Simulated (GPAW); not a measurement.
**BaTiO3: optical spectrum from first principles**

The structure is tetragonal, space group P4/mmm (No. 123). Conventional cell: a = 4.000 Å, b = 4.000 Å, c = 4.018 Å, α = 90.00°, β = 90.00°, γ = 90.00°. Nearest to Ba lie 12 O at 2.83 Å. Nearest to Ti lie 6 O at 2.00 to 2.01 Å. Nearest to O lie 2 Ti at 2.00 Å and 4 Ba at 2.83 Å. Nearest to O lie 2 Ti at 2.01 Å and 4 Ba at 2.83 Å. Farther neighbours and most contacts between anions are not listed.

* method: DFT, PBE, plane-wave PAW (GPAW data sets), scalar-relativistic, RPA, optical limit (and 1 further level or step)
* program: GPAW 26.7.0
* settings of one run: response mesh 8×8×8, line width 0.15 eV, local field cutoff 50 eV, cutoff 500 eV, RPA kernel
* cost: 2 runs, 4.9 min in all on 1 thread of Arm Neoverse V2, shared host (the runs of this entry)
* notes: In this version of GPAW the matrix elements of the optical limit are incomplete, which can lower ε − 1 by up to a tenth where first-row anions or d states rule, and shift it by more in d metals. Excitons and phonon-assisted transitions are missing; PBE gaps are as a rule too small, which pulls the onset down and ε∞ up. Distinct maxima of Im ε, read by a parabola through the highest points, lie at 3.35 eV (5.1), 4.01 eV (7.3), 7.20 eV (4.7) and 8.38 eV (4.6) for E ∥ x. Spin-orbit coupling is left out although heavy atoms are present.
* electronic dielectric constant ε∞, mean over x, y and z (by symmetry where fewer were run) (RPA): 6.13
* main peak of Im epsilon, first axis: 4.01 eV

At this level (PBE, RPA) BaTiO3 has a mean ε∞ = 6.13 and n = 2.51 at 1550 nm (E ∥ x), and Im ε peaks at 4.0 eV (E ∥ x). On the mesh the gap is 1.77 eV and the least direct gap 1.91 eV, so on this mesh the band edges lie at different points.

[Hosts, paths, dates, database ids (printed as entryN), source tags and the programs' standing remarks are cut or masked in the printed files.]
